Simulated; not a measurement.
# CaMg3Si4O12 (C2): Ca_Si (site 2), q = −1

How does the lattice of CaMg3Si4O12 (C2) respond to Ca_Si (site 2) at charge −1, and which states lie at the filling edge? The model is a cell of 80 host atoms with 1 Si taken out and 1 Ca put in.

Program: an electronic-structure code. Level of theory: plane-wave PAW DFT, PBEsol; relaxation and single points of a defect supercell at fixed charge in a uniform background. Results are calculated unless marked as measured.

## Step 1: Starting point

The cell holds 80 atoms: 5 Ca, 12 Mg, 15 Si and 48 O. Its edges and angles: a = 10.321 Å, b = 9.607 Å, c = 13.176 Å, α = 51.0°, β = 61.9°, γ = 82.7°. It derives from CaMg3Si4O12 (space group C2). Nearest the centre at fractional (0.444, 0.060, 0.647): Ca22 at 0.00 Å, O56 at 1.61 Å, O38 at 1.62 Å, O74 at 1.67 Å, O71 at 1.68 Å, Si26 at 3.08 Å, Si27 at 3.12 Å, Mg14 at 3.13 Å. The cell carries charge −1.

Known beforehand: the electronic dielectric constant, principal values (2.94, 2.96, 3.04), and the static one, principal values (7.02, 8.02, 8.51), from a response run on this crystal (DFPT, PBEsol) at that run's own cell.

The cell's shortest repeat is 9.6 Å.

Spin is on, and the cell's moment is fixed at 1 μB.

## Step 2: Geometry, PBEsol

Each atom starts 0.05 Å or so off its site in a random direction. Forces are taken at one point at (¼, ¼, ¼). The cell holds 1 electron more than the neutral one, with a uniform background that keeps it neutral on the whole. The electron count is odd, so at least one spin is unpaired; this run locks the moment at 1 μB.

qm1_M1.relax/input.yaml reads:

```yaml
crystal:
  lattice:
    - [-1.56522574, 8.88673613, 5.01060885]
    - [8.16220748, 0.0, 5.06687067]
    - [9.72743322, 8.88673613, 0.05626182]
  atoms:
    - { symbol: Ca, position: [0.40057932, 0.09942068, 0.40057932] }
    - { symbol: Ca, position: [0.40057932, 0.09942068, 0.90057932] }
    - { symbol: Ca, position: [0.90057932, 0.59942068, 0.40057932] }
    - { symbol: Ca, position: [0.90057932, 0.59942068, 0.90057932] }
    - { symbol: Mg, position: [0.20434025, 0.29565975, 0.20434025] }
    - { symbol: Mg, position: [0.20434025, 0.29565975, 0.70434025] }
    - { symbol: Mg, position: [0.70434025, 0.79565975, 0.20434025] }
    - { symbol: Mg, position: [0.70434025, 0.79565975, 0.70434025] }
    - { symbol: Mg, position: [0.04814516, 0.95185484, 0.04814516] }
    - { symbol: Mg, position: [0.04814516, 0.95185484, 0.54814516] }
    - { symbol: Mg, position: [0.54814516, 0.45185484, 0.04814516] }
    - { symbol: Mg, position: [0.54814516, 0.45185484, 0.54814516] }
    - { symbol: Mg, position: [0.37229638, 0.62770362, 0.37229638] }
    - { symbol: Mg, position: [0.37229638, 0.62770362, 0.87229638] }
    - { symbol: Mg, position: [0.87229638, 0.12770362, 0.37229638] }
    - { symbol: Mg, position: [0.87229638, 0.12770362, 0.87229638] }
    - { symbol: Si, position: [0.14703778, 0.34875196, 0.44414835] }
    - { symbol: Si, position: [0.14703778, 0.34875196, 0.94414835] }
    - { symbol: Si, position: [0.64703778, 0.84875196, 0.44414835] }
    - { symbol: Si, position: [0.64703778, 0.84875196, 0.94414835] }
    - { symbol: Si, position: [0.44414835, 0.06006191, 0.14703778] }
    - { symbol: Si, position: [0.44414835, 0.06006191, 0.64703778] }
    - { symbol: Si, position: [0.94414835, 0.56006191, 0.14703778] }
    - { symbol: Si, position: [0.94414835, 0.56006191, 0.64703778] }
    - { symbol: Si, position: [0.10340743, 0.90791398, 0.30247224] }
    - { symbol: Si, position: [0.10340743, 0.90791398, 0.80247224] }
    - { symbol: Si, position: [0.60340743, 0.40791398, 0.30247224] }
    - { symbol: Si, position: [0.60340743, 0.40791398, 0.80247224] }
    - { symbol: Si, position: [0.30247224, 0.68620635, 0.10340743] }
    - { symbol: Si, position: [0.30247224, 0.68620635, 0.60340743] }
    - { symbol: Si, position: [0.80247224, 0.18620635, 0.10340743] }
    - { symbol: Si, position: [0.80247224, 0.18620635, 0.60340743] }
    - { symbol: O, position: [0.18391684, 0.2127018, 0.4063647] }
    - { symbol: O, position: [0.18391684, 0.2127018, 0.9063647] }
    - { symbol: O, position: [0.68391684, 0.7127018, 0.4063647] }
    - { symbol: O, position: [0.68391684, 0.7127018, 0.9063647] }
    - { symbol: O, position: [0.4063647, 0.19701666, 0.18391684] }
    - { symbol: O, position: [0.4063647, 0.19701666, 0.68391684] }
    - { symbol: O, position: [0.9063647, 0.69701666, 0.18391684] }
    - { symbol: O, position: [0.9063647, 0.69701666, 0.68391684] }
    - { symbol: O, position: [0.06554872, 0.04019463, 0.3446763] }
    - { symbol: O, position: [0.06554872, 0.04019463, 0.8446763] }
    - { symbol: O, position: [0.56554872, 0.54019463, 0.3446763] }
    - { symbol: O, position: [0.56554872, 0.54019463, 0.8446763] }
    - { symbol: O, position: [0.3446763, 0.54958035, 0.06554872] }
    - { symbol: O, position: [0.3446763, 0.54958035, 0.56554872] }
    - { symbol: O, position: [0.8446763, 0.04958035, 0.06554872] }
    - { symbol: O, position: [0.8446763, 0.04958035, 0.56554872] }
    - { symbol: O, position: [0.23958827, 0.37304052, 0.00408905] }
    - { symbol: O, position: [0.23958827, 0.37304052, 0.50408905] }
    - { symbol: O, position: [0.73958827, 0.87304052, 0.00408905] }
    - { symbol: O, position: [0.73958827, 0.87304052, 0.50408905] }
    - { symbol: O, position: [0.00408905, 0.38328216, 0.23958827] }
    - { symbol: O, position: [0.00408905, 0.38328216, 0.73958827] }
    - { symbol: O, position: [0.50408905, 0.88328216, 0.23958827] }
    - { symbol: O, position: [0.50408905, 0.88328216, 0.73958827] }
    - { symbol: O, position: [0.01344268, 0.90595329, 0.23249688] }
    - { symbol: O, position: [0.01344268, 0.90595329, 0.73249688] }
    - { symbol: O, position: [0.51344268, 0.40595329, 0.23249688] }
    - { symbol: O, position: [0.51344268, 0.40595329, 0.73249688] }
    - { symbol: O, position: [0.23249688, 0.84810715, 0.01344268] }
    - { symbol: O, position: [0.23249688, 0.84810715, 0.51344268] }
    - { symbol: O, position: [0.73249688, 0.34810715, 0.01344268] }
    - { symbol: O, position: [0.73249688, 0.34810715, 0.51344268] }
    - { symbol: O, position: [0.45978569, 0.79368823, 0.05974129] }
    - { symbol: O, position: [0.45978569, 0.79368823, 0.55974129] }
    - { symbol: O, position: [0.95978569, 0.29368823, 0.05974129] }
    - { symbol: O, position: [0.95978569, 0.29368823, 0.55974129] }
    - { symbol: O, position: [0.05974129, 0.68678478, 0.45978569] }
    - { symbol: O, position: [0.05974129, 0.68678478, 0.95978569] }
    - { symbol: O, position: [0.55974129, 0.18678478, 0.45978569] }
    - { symbol: O, position: [0.55974129, 0.18678478, 0.95978569] }
    - { symbol: O, position: [0.28693546, 0.96796815, 0.1809872] }
    - { symbol: O, position: [0.28693546, 0.96796815, 0.6809872] }
    - { symbol: O, position: [0.78693546, 0.46796815, 0.1809872] }
    - { symbol: O, position: [0.78693546, 0.46796815, 0.6809872] }
    - { symbol: O, position: [0.1809872, 0.56410919, 0.28693546] }
    - { symbol: O, position: [0.1809872, 0.56410919, 0.78693546] }
    - { symbol: O, position: [0.6809872, 0.06410919, 0.28693546] }
    - { symbol: O, position: [0.6809872, 0.06410919, 0.78693546] }
  supercell: [1, 1, 1]
  defects: [{ substitution: { at: 21, symbol: Ca } }]
total_charge: -1
basis:
  ecutwfc: 420
  xc_grid: 2
hamiltonian:
  xc: pbesol
kpoints:
  mp_grid: { grid: [1, 1, 1], shift: [0.25, 0.25, 0.25] }
magnetization:
  spin_polarized: true
  initial_magnetization: 1
  spin_locking: { lock_magnetization: hard }
scf:
  occupations: { method: fixed }
  max_iter: 100
output:
  forces: true
  charged_corrections:
    epsilon: [[2.95, 0.0, 0.03], [0.0, 2.96, 0.0], [0.03, 0.0, 3.03]]
    static_epsilon: [[8.32, 0.0, -0.49], [0.0, 8.02, 0.0], [-0.49, 0.0, 7.21]]
relax:
  f_tol: 0.02
  max_steps: 80
  random_displacement: { amplitude: 0.05, seed: 3649 }
checkpoint:
  write: "../qm1_M1.relax.run"
  compress: false
  write_wavefunctions: true
  write_every: 100000
```

Command:

```sh
> dft run input.yaml --threads 4 --pin off --max-ram 7536MiB --backend cpu --events-out ev --progress --plain --runs-dir out
```

Numbers of over 12 decimals in the logs are rounded to 6 here.

Output:

```text
[... repeated set-up lines and file paths are left out, and long positions are rounded to six places ...]
Engine: dft, x86_64-unknown-linux-gnu
Pseudopotentials: kind: paw
Pseudopotential: Ca, paw, valence charge 10, recommended cutoff 420 eV (normal), Ca.paw
Pseudopotential: Mg, paw, valence charge 10, recommended cutoff 420 eV (normal), Mg.paw
Pseudopotential: Si, paw, valence charge 4, recommended cutoff 420 eV (normal), Si.paw
Pseudopotential: O, paw, valence charge 6, recommended cutoff 420 eV (normal), O.paw
Functional definition: PBEsol
  exchange = pbesol_x
  correlation = pbesol_c
Crystal: 80 atoms, lattice volume = 867.851 Å³
Basis set: ecut = 420 eV, 16945 PW (Γ), exchange–correlation on 144×144×180 points (8 copies of the dense FFT grid, shifted against one another)
Bands: 340, of which v1, the nominal top of the filled ones, is band 260 counted from 1 (259 counted from 0)
Symmetry: 1 space group operations
k-points: 1
Non-local potential: Ca, projectors of the file, l = 0: 3, l = 1: 2, l = 2: 2
Non-local potential: Mg, projectors of the file, l = 0: 3, l = 1: 2, l = 2: 1
Non-local potential: Si, projectors of the file, l = 0: 2, l = 1: 2, l = 2: 2
Non-local potential: O, projectors of the file, l = 0: 2, l = 1: 2, l = 2: 1
PAW form: soft (Blöchl's): semilocal exchange-correlation on the pseudo side does not see the compensation charge
PAW frozen core: Ca, regenerated for the run's functional, and the local potential with it (the file was generated under x = pbe(κ = 0.804, μ = 0.219515), c = pbe(β = 0.066725))
PAW frozen core: Mg, regenerated for the run's functional, and the local potential with it (the file was generated under x = pbe(κ = 0.804, μ = 0.219515), c = pbe(β = 0.066725))
PAW frozen core: Si, regenerated for the run's functional, and the local potential with it (the file was generated under x = pbe(κ = 0.804, μ = 0.219515), c = pbe(β = 0.066725))
PAW frozen core: O, regenerated for the run's functional, and the local potential with it (the file was generated under x = pbe(κ = 0.804, μ = 0.219515), c = pbe(β = 0.066725))
PAW one-centre angular grid: Ca, 110 points (default); XC on 64 Gauss nodes
PAW one-centre angular grid: Mg, 110 points (default); XC on 64 Gauss nodes
PAW one-centre angular grid: Si, 110 points (default); XC on 64 Gauss nodes
PAW one-centre angular grid: O, 110 points (default); XC on 64 Gauss nodes
Initial density: superposition of atomic densities (chi_scale 0.1, normalization cell, long waves kept (reshape's long-wave potential 0.33 eV rms))
Starting moments: Σ|m| = 1 μB on 80 of 80 sites
Initial wavefunctions: pseudopotential atomic-orbital guess
Functional: x = pbesol(κ = 0.804, μ = 0.123457), c = pbesol(β = 0.046)
SCF iter   1: F=—  HF=-68287.467365 eV  |F-HF|=—  |Δ(HF+E_count)|=         —  Δρ=5.04e-2 (↑4.84e-2 ↓5.04e-2)  dr2=1.55e2  dr2_m=2.64e-1  M=1.000 μB ∫|m|=1.041 μB  β_m=0.30  ethr=3.10e-3  ⟨swp⟩=8.0  Hψ=2506  notcnv=0  defer=155
preconditioner: auto → Resta (q_TF=auto, 2.504 Å⁻¹)  ε∞=3.3  [insulator: Δε(μ)=0.182 eV  Ē_g=16.807 eV  n_scr=226 (ndim 8)  ℏωp=25.4 eV  f_vac=0.000  ε∞_Penn≈3.3]
spin=Collinear: Resta preconditioning applied to the charge; magnetization (m = ρ↑ − ρ↓) channel mixes plain (no charge-response kernel on spin).
SCF iter   2: F=—  HF=-68256.332530 eV  |F-HF|=—  |Δ(HF+E_count)|=    3.11e1  Δρ=3.21e-2 (↑3.03e-2 ↓3.21e-2)  dr2=6.16e1  dr2_m=1.80e-1  M=1.000 μB ∫|m|=1.062 μB  β_m=0.51  ethr=3.10e-3  ⟨swp⟩=4.0  Hψ=1160  notcnv=0  defer=156
SCF iter   3: F=—  HF=-68243.272312 eV  |F-HF|=—  |Δ(HF+E_count)|=    1.31e1  Δρ=2.52e-2 (↑1.52e-2 ↓2.52e-2)  dr2=1.21e1  dr2_m=5.20e-1  M=1.000 μB ∫|m|=1.194 μB  β_m=0.48  ethr=3.10e-3  ⟨swp⟩=5.0  Hψ=1237  notcnv=0  defer=155
SCF iter   4: F=—  HF=-68240.822646 eV  |F-HF|=—  |Δ(HF+E_count)|=    2.45e0  Δρ=1.17e-2 (↑7.16e-3 ↓1.17e-2)  dr2=2.15e0  dr2_m=2.56e-1  M=1.000 μB ∫|m|=1.169 μB  β_m=0.65  ethr=2.33e-3  ⟨swp⟩=3.0  Hψ=996  notcnv=0  defer=157
SCF iter   5: F=—  HF=-68240.640035 eV  |F-HF|=—  |Δ(HF+E_count)|=   1.83e-1  Δρ=8.68e-3 (↑3.52e-3 ↓8.68e-3)  dr2=1.23e0  dr2_m=9.11e-2  M=1.000 μB ∫|m|=1.110 μB  β_m=0.61  ethr=4.14e-4  ⟨swp⟩=4.0  Hψ=1416  notcnv=0  defer=156
SCF iter   6: F=—  HF=-68240.568793 eV  |F-HF|=—  |Δ(HF+E_count)|=   7.12e-2  Δρ=6.50e-3 (↑2.40e-3 ↓6.50e-3)  dr2=6.43e-1  dr2_m=5.06e-2  M=1.000 μB ∫|m|=1.088 μB  β_m=0.51  ethr=2.38e-4  ⟨swp⟩=3.5  Hψ=949  notcnv=0  defer=157
SCF iter   7: F=—  HF=-68240.504972 eV  |F-HF|=—  |Δ(HF+E_count)|=   6.38e-2  Δρ=2.14e-3 (↑1.08e-3 ↓2.14e-3)  dr2=7.89e-2  dr2_m=5.70e-3  M=1.000 μB ∫|m|=1.078 μB  β_m=0.57  ethr=1.24e-4  ⟨swp⟩=2.5  Hψ=990  notcnv=0  defer=157
SCF iter   8: F=—  HF=-68240.499091 eV  |F-HF|=—  |Δ(HF+E_count)|=   5.88e-3  Δρ=6.22e-4 (↑3.38e-4 ↓6.22e-4)  dr2=7.35e-3  dr2_m=5.23e-4  M=1.000 μB ∫|m|=1.071 μB  β_m=0.65  ethr=1.52e-5  ⟨swp⟩=3.5  Hψ=831  notcnv=0  defer=157
SCF iter   9: F=—  HF=-68240.499849 eV  |F-HF|=—  |Δ(HF+E_count)|=   7.58e-4  Δρ=1.21e-4 (↑1.04e-4 ↓1.21e-4)  dr2=4.25e-4  dr2_m=1.06e-5  M=1.000 μB ∫|m|=1.065 μB  β_m=0.65  ethr=1.42e-6  ⟨swp⟩=2.0  Hψ=1035  notcnv=0  defer=157
[...]
relax step   6: F+E_penalty+E_count = -68254.69088167 eV  Δ(F+E_penalty+E_count) = -1.301e-1 eV  max|allowed force component| = 5.250e-1 eV/Å  Δτ_max = 0.1951 Å  (8 SCF iters, dr2 threshold 1.55e-5 eV, accepted)
relax step   7: F+E_penalty+E_count = -68254.70978951 eV  Δ(F+E_penalty+E_count) = -1.891e-2 eV  max|allowed force component| = 2.979e-1 eV/Å  Δτ_max = 0.2000 Å  (8 SCF iters, dr2 threshold 1.00e-4 eV, accepted)
relax step   8: F+E_penalty+E_count = -68254.77316929 eV  Δ(F+E_penalty+E_count) = -6.338e-2 eV  max|allowed force component| = 7.060e-2 eV/Å  Δτ_max = 0.1430 Å  (8 SCF iters, dr2 threshold 2.86e-5 eV, accepted)
relax step   9: F+E_penalty+E_count = -68254.77763704 eV  Δ(F+E_penalty+E_count) = -4.468e-3 eV  max|allowed force component| = 2.186e-2 eV/Å  Δτ_max = 0.0140 Å  (9 SCF iters, accepted)
[...]
relax step  10: F+E_penalty+E_count = -68254.77795597 eV  Δ(F+E_penalty+E_count) = -3.189e-4 eV  max|allowed force component| = 6.718e-3 eV/Å  Δτ_max = 0.0052 Å  (7 SCF iters, accepted)
NSCF: frozen V_eff on 1 k-points
the band table was solved once a step of the walk had ended and its energy, with any forces and stress, was formed, with the checks that follow a solve (3082 applications of the Hamiltonian). They found nothing against the state; [...]
SCF converged after 7 iterations
Stability checked in part: among states of this total moment the steps that led to this state did not find it unstable. No probe was made; neither looks for a lower state of another moment (fixed_total_moment; see scf.lower_state_search)
Magnetization: 1.0000 μB (260.0000 up, 259.0000 down)
Absolute magnetization: 1.0924 μB (∫|ρ↑−ρ↓|, with the PAW one-centre terms)
Spin contamination: 0.0030 ħ² per cell (⟨S²⟩ above its minimum at these occupations)
Per-site moments (μB) at R_I (Å): [(-6.198386602383731e-6, 0.933205), (0.00119771, 0.927663), (5.1248178237073e-5, 0.940857), [... 77 left out ...]
Free energy (F): -68254.777956 eV
Harris-Foulkes:  -68254.777956 eV  (|F-HF|=2.97e-9)
Internal energy: -68254.777956 eV  (E = F + TS)
E sigma→0 (E₀):  -68254.777956 eV
Fermi energy:    6.146033 (↑ 5.960787, ↓ 6.146033) eV
--- Per-component energies (eV) ---
  E_band       = -4840.455457
  E_kinetic    = 11551.314841
  E_local      = -40321.320145  (includes V_loc(G=0)·N_el)
  E_nonlocal   = 4161.614702
  E_hartree    = 14389.411986
  E_xc         = -5414.063422
  E_vxc        = -6585.884696  (∫ρ·V_xc dr)
  E_paw        = -22384.588004  (= ΣΔE_a)
  E_vpaw       = -2425.124239  (= ΣTr[D̂ρ^β])
  E_aug_tail   = 0.121067  (compensation charges beyond the density's cutoff)
  E_ewald      = -30240.736530
  E_core_change = 3.467548  (= ΣΔE_core)
  E_smearing   = -0.000000  (= −TS)
  E_closure    = -0.000000  (closes the sum)
  E_deformation_potential = -15.695649  (in the stress; not in F)
  Σ components = -68254.777956   (vs F -68254.777956, Δ=0.00e0)
--- Forces (eV/Å), atoms counted from 1 ---
  atom   1  Ca    -0.00135760     0.00595519    -0.00215107
  atom   2  Ca     0.00101850    -0.00190589     0.00260585
  [... 9 atoms left out ...]
  atom  12  Mg    -0.00359075     0.00161535    -0.00319765
  [... 1 atom left out ...]
  atom  14  Mg    -0.00172784    -0.00197788     0.00371580
  [... 7 atoms left out ...]
  atom  22  Ca     0.00606969    -0.00215120     0.00671685
  [... 3 atoms left out ...]
  atom  26  Si    -0.00169132    -0.00015943    -0.00069125
  atom  27  Si    -0.00251882    -0.00178353     0.00314335
  [... 10 atoms left out ...]
  atom  38  O     -0.00504674     0.00377126    -0.00262327
  [... 17 atoms left out ...]
  atom  56  O     -0.00012454     0.00128094    -0.00104600
  [... 7 atoms left out ...]
  atom  64  O     -0.00262638     0.00425000    -0.00034056
  [... 6 atoms left out ...]
  atom  71  O     -0.00007178     0.00208401    -0.00331460
  [... 2 atoms left out ...]
  atom  74  O      0.00055097    -0.00199728    -0.00148162
  [... 6 atoms left out ...]
  max |Σ_I F_I| component: 1.07e-4 eV/Å
--- Charged-cell corrections in eV (Makov–Payne, q = -1.000 e, ε = [[8.320, 0.000, -0.490], [0.000, 8.020, 0.000], [-0.490, 0.000, 7.210]]) ---
  F (periodic)     = -68254.777956  (uncorrected; the corrections below are reported, never added to it)
  E_corr1          = +0.277402  (monopole, q²α_M/2ε̄L, of the cell on which ε is isotropic)
  F Makov-Payne    = -68254.500554  (F + E_corr1; no measured alignment; for a localised charge, not one spread in a band: unchecked)
  no potential alignment in this run, which stands beside a crystal: run the host's input off dft write-host-input, and read the two finished runs by dft place-levels (neither reads a slab, a wire or a sheet, whose cell leaves a vacuum)
--- Band table (eV) ---
  k-point 0 ↑: bands = ["-66.8221", "-66.7543", "-66.5746", "-66.3850", [... 332 left out ...] "16.8758", "16.9786", "16.9897", "17.0760"]
  k-point 0 ↓: bands = ["-66.8221", "-66.7543", "-66.5759", "-66.3850", [... 332 left out ...] "16.8895", "16.9882", "16.9976", "17.0866"]
--- Relaxed structure (10 steps of the walk, 10 accepted, 0 SCFs on fresh bases) ---
  F+E_penalty+E_count = -68254.77795597 eV   max|allowed force component| = 6.718e-3 eV/Å
  atoms:
    - { symbol: Ca, position: [0.397060, 0.100771, 0.409242] }
    - { symbol: Ca, position: [0.391353, 0.105215, 0.908551] }
    [... 9 atoms left out ...]
    - { symbol: Mg, position: [0.545412, 0.463622, 0.551399] }
    [... 1 atom left out ...]
    - { symbol: Mg, position: [0.364496, 0.606841, 0.884601] }
    [... 7 atoms left out ...]
    - { symbol: Ca, position: [0.490251, 0.082812, 0.633685] }
    [... 3 atoms left out ...]
    - { symbol: Si, position: [0.118139, 0.918315, 0.785203] }
    - { symbol: Si, position: [0.633915, 0.422082, 0.277257] }
    [... 10 atoms left out ...]
    - { symbol: O, position: [0.392641, 0.234311, 0.694500] }
    [... 17 atoms left out ...]
    - { symbol: O, position: [0.505117, 0.824239, 0.783583] }
    [... 7 atoms left out ...]
    - { symbol: O, position: [0.724110, 0.342901, 0.524601] }
    [... 6 atoms left out ...]
    - { symbol: O, position: [0.653191, 0.220651, 0.396101] }
    [... 2 atoms left out ...]
    - { symbol: O, position: [0.291447, 0.984271, 0.655480] }
    [... 6 atoms left out ...]
```

The job ended after 4.4 min (4 threads of Intel Xeon Platinum 8175M at 2.50GHz (Skylake/Cascade Lake), shared host; peak memory 3.4 GiB).

The steps of the relaxation:

| step | energy less that of the first step (eV) | largest force component (eV/Å) |
| --- | --- | --- |
| 1 | 0.0000 | 16.7136 |
| 2 | -8.6366 | 8.2534 |
| 3 | -12.5443 | 2.5999 |
| 4 | -13.8024 | 0.4696 |
| 5 | -14.0609 | 0.4972 |
| 6 | -14.1909 | 0.5250 |
| 7 | -14.2099 | 0.2979 |
| 8 | -14.2732 | 0.0706 |
| 9 | -14.2777 | 0.0219 |
| 10 | -14.2780 | 0.0067 |

The atoms that moved most (Å, from the sites as typed, ahead of the random displacement, the mean shift of all atoms taken out):

| atom | dx | dy | dz | length |
| --- | --- | --- | --- | --- |
| O71 | -0.490 | 0.262 | 0.632 | 0.841 |
| O75 | -0.029 | -0.306 | 0.432 | 0.530 |
| O56 | -0.056 | 0.397 | -0.296 | 0.499 |
| Ca22 | -0.017 | 0.288 | 0.341 | 0.447 |
| O38 | 0.428 | -0.031 | 0.116 | 0.444 |
| Si27 | -0.178 | 0.044 | 0.219 | 0.286 |
| O70 | -0.101 | 0.128 | 0.213 | 0.268 |
| O74 | -0.123 | -0.189 | 0.099 | 0.247 |

The largest force component ends at 0.0067 eV/Å, within the tolerance of 0.02 eV/Å. The energy fell by 14.28 eV, counted from the randomly displaced start.

Neighbours of Ca22 at the end:

| atom | distance (Å) |
| --- | --- |
| O56 | 2.026 |
| O38 | 2.027 |
| O71 | 2.184 |
| O74 | 2.188 |
| O64 | 2.807 |
| Mg12 | 3.137 |
| Si27 | 3.206 |
| Si32 | 3.247 |
| O80 | 3.274 |
| O48 | 3.294 |

[end of part 1 of 2]

[Logs are printed without paths, hosts, clocks, repeated set-up lines and the standing remarks that a program may print on its own settings, such as how far it seeks lower states.]

[Hosts, paths, dates, database ids (printed as entryN), source tags and the programs' standing remarks are cut or masked in the printed files.]

[A defect's name tells the site on which it was built; relaxed atoms can leave that site.]

[For some hosts the program warned that the k-mesh of the response run may be too coarse for force constants and the static dielectric constant; such warnings are not shown here.]
